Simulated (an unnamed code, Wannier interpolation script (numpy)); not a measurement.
# MnPd: Hall response at cheaper and tighter settings, part 3 of 3

Aim: repeat the whole chain for MnPd with tighter settings, and see what each step buys.

unnamed code; PBE, plane waves, spinors with spin–orbit coupling; Wannier interpolation.

So far. Step 10 (Berry-phase sums): On the meshes from coarse to fine the spin Hall component z:xy at 100 K reads 124, -15 and 24 (hbar/e) S/cm. The value is small, and the last step changes it by about 40.

## Step 11: Trends

```csv
run,Hall conductivity along the spin axis (S/cm),spin Hall conductivity ((hbar/e) S/cm),"miss along the path near the Fermi energy, r.m.s. (eV)",core-minutes
"910 eV, SCF 6×6×6, Wannier 4×4×4",-295,73,0.0118,9.8
"1040 eV, SCF 7×7×7, Wannier 5×5×5",-88,57,0.0174,11
"1310 eV, SCF 9×9×9, Wannier 6×6×6",86,24,0.00153,21
```

The runs together. Table of anomalous Hall conductivity by shift of the Fermi energy, zero at the neutral filling:

```
shift of the Fermi energy (eV)  910 eV, SCF 6×6×6, Wannier 4×4×4 (S/cm)  1040 eV, SCF 7×7×7, Wannier 5×5×5 (S/cm)  1310 eV, SCF 9×9×9, Wannier 6×6×6 (S/cm)
                         -1.50                                     -275                                      -490                                      -600
                         -1.40                                     -446                                      -821                                      -450
                         -1.35                                     -890                                      -652                                      -950
                         -1.25                                     -786                                      -635                                      -724
                         -1.20                                     -704                                      -648                                      -572
                         -1.10                                     -487                                      -489                                      -560
                         -1.00                                     -647                                      -538                                      -671
                         -0.95                                     -550                                      -349                                      -447
                         -0.85                                     -568                                      -257                                      -575
                         -0.75                                     -414                                      -168                                      -394
                         -0.70                                     -245                                      -104                                      -355
                         -0.60                                     -663                                      -579                                      -658
                         -0.55                                     -623                                      -674                                      -666
                         -0.45                                     -528                                      -539                                      -473
                         -0.35                                     -655                                     -1050                                      -855
                         -0.30                                    -1571                                      4739                                      -681
                         -0.20                                     -160                                      -100                                      -115
                         -0.10                                     20.5                                     -1220                                      38.3
                         -0.05                                    -91.9                                      -147                                       158
                          0.00                                     -295                                     -87.5                                      85.7
                          0.05                                     25.3                                      61.1                                      22.3
                          0.10                                      191                                      33.3                                      -144
                          0.20                                     -192                                      -105                                      -103
                          0.30                                    -89.3                                      91.9                                      43.8
                          0.35                                     -115                                      -180                                      -233
                          0.45                                     -197                                      -682                                      84.3
                          0.55                                     -298                                      -579                                      -112
                          0.60                                     -9.1                                      -336                                      -135
                          0.70                                     -351                                      -292                                      -493
                          0.75                                     -563                                      22.2                                      -460
                          0.85                                     -749                                      -452                                     -1562
                          0.95                                    -1105                                       296                                      -937
                          1.00                                     -830                                      -112                                     -1417
                          1.10                                     -666                                      -772                                      -596
                          1.20                                      293                                      25.1                                       418
                          1.25                                     -268                                      58.9                                      43.7
                          1.35                                     70.7                                      -413                                      15.7
                          1.40                                    -1000                                      -458                                      4277
                          1.50                                     -120                                      -425                                      -272
```

## Step 12: Summary of results

| Quantity | Value |
| --- | --- |
| Hall conductivity along the spin axis, 910 eV, SCF 6×6×6, Wannier 4×4×4 | -295 S/cm, in doubt |
| Hall conductivity along the spin axis, 1040 eV, SCF 7×7×7, Wannier 5×5×5 | -88 S/cm, in doubt |
| Hall conductivity along the spin axis, 1310 eV, SCF 9×9×9, Wannier 6×6×6 | 86 S/cm, in doubt |

In words: From the first to the last of the runs compared the Hall conductivity along the spin axis goes from -295 to 86 S/cm, at 2.1 times the cost; the last two runs differ by about 174, less than the last mesh step of their own sums (208), so at the Fermi energy no effect of these settings is shown. In doubt for 910 eV, SCF 6×6×6, Wannier 4×4×4: the Hall value (not converged in the mesh) and the spin Hall value (not converged in the mesh; on the coarsest mesh the averaging over the point group removed a part that isn't small against it). In doubt for 1040 eV, SCF 7×7×7, Wannier 5×5×5: the Hall value (not converged in the mesh; on the coarsest mesh the averaging over the point group removed a part that isn't small against it) and the spin Hall value (not converged in the mesh; on the coarsest mesh the averaging over the point group removed a part that isn't small against it). In doubt for 1310 eV, SCF 9×9×9, Wannier 6×6×6: the Hall value (not converged in the mesh; on the coarsest mesh the averaging over the point group removed a part that isn't small against it) and the spin Hall value (not converged in the mesh; on the coarsest mesh the averaging over the point group removed a part that isn't small against it). The spin Hall value goes 73? → 57? → 24? (? marks a value in doubt). The net moment goes 4.42 → 4.53 → 4.42 μB, and the miss along the path 12 → 17 → 1.5 meV. Only the intrinsic part is computed; wherever there are carriers, scattering adds side-jump and skew parts of either sign. The typed magnetic state was kept; it was not shown to be the lowest, and a real sample may order otherwise. The cell comes from a database of computed structures and need not be a phase that has been made.

Measured cost of this study's runs, whether or not they are used above (PBE, spin-orbit, MnPd, 2 atoms), all on 2 threads of Arm Neoverse V2, shared host:

| program | run | k-mesh | cutoff | wall time |
| --- | --- | --- | --- | --- |
| unnamed code | SCF and Wannier overlaps, from a saved state | 6×6×6 | 910 eV | 3.3 min |
| Wannier interpolation script | sums over meshes up to 52×52×52 | 4×4×4 | 910 eV | 57 s |
| Wannier interpolation script | sums over meshes up to 50×50×50 | 5×5×5 | 1040 eV | 68 s |
| Wannier interpolation script | sums over meshes up to 48×48×48 | 6×6×6 | 1310 eV | 84 s |

Each time is that of one step. Some steps read the files of earlier runs, which need not all be listed here.

[Logs and program files are shortened in this print: banners, set-up blocks, solver, clock and traceback lines can be left out without a mark of their own.]

[Logs are printed without paths, hosts, clocks, repeated set-up lines and the standing remarks that a program may print on its own settings, such as how far it seeks lower states.]

[Hosts, paths, dates, database ids (printed as entryN), source tags and the programs' standing remarks are cut or masked in the printed files.]

[Where a cell is said to come from a database of computed structures, the database is the Materials Project.]

[Lattice constants of own cells that a recipe calls measured were typed without a cited source.]
